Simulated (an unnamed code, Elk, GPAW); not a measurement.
ZnBr2 sheet (P-4m2):

```
Br Zn
1.0
     3.91207    0.00000    0.00000
     0.00000    3.91207    0.00000
     0.00000    0.00000   18.66750
Br Zn
2 1
Direct
  0.50000 0.00000 0.57936
  0.00000 0.50000 0.42064
  0.00000 0.00000 0.50000
```

Q: How large are the leading components of χ(2) far below the gap, by density functional theory with PBE, without spin-orbit coupling?

A: By program:

```tsv
component	Elk, PBE, without local fields, mesh 14×14×1 (nm·pm/V)	GPAW, PBE, without local fields, mesh 13×13×1 (nm·pm/V)	unnamed code, PBE, with local fields (nm·pm/V)
xxz	8.4	8.3	1.3
yyz	-	-	1.3
zxx	8.6	11.8	-
```

Sizes are given without sign; a dash marks a component that a run didn't give. The space group P-4m2 has no centre of inversion. The columns differ in physics, since local fields as a rule lower χ(2), and sums over mesh points converge slowly, so differences of tens of per cent are common.

Cells made by substitution are models, which may or may not match a known phase.

Wall times in the study that this comes from, which may hold more runs than are used here (ZnBr2, 3 atoms), on shared hosts:

| program | run | level | k-mesh | cutoff | hardware | wall time |
| --- | --- | --- | --- | --- | --- | --- |
| unnamed code | cell relaxation | PBE | 6×6×1 | 420 eV | 4 threads of Arm Neoverse V2 | 8.8 s |
| unnamed code | cell relaxation | PBE | 6×6×1 | 420 eV | 1 thread of Arm Neoverse V1 | 42 s |
| unnamed code | cell relaxation | PBE | 7×7×1 | 420 eV | 4 threads of Intel Xeon 6975P-C (Granite Rapids) | 8.7 s |
| unnamed code | SCF and bands | PBE | 7×7×1 | 420 eV | 4 threads of Intel Xeon 6975P-C (Granite Rapids) | 2.8 s |
| unnamed code | dielectric response | PBE | 7×7×1 | 420 eV | 4 threads of Intel Xeon 6975P-C (Granite Rapids) | 2.1 min |

Each time is that of one step. Some steps read the files of earlier runs, which need not all be listed here.

[Logs are printed without paths, hosts, clocks, repeated set-up lines and the standing remarks that a program may print on its own settings, such as how far it seeks lower states.]
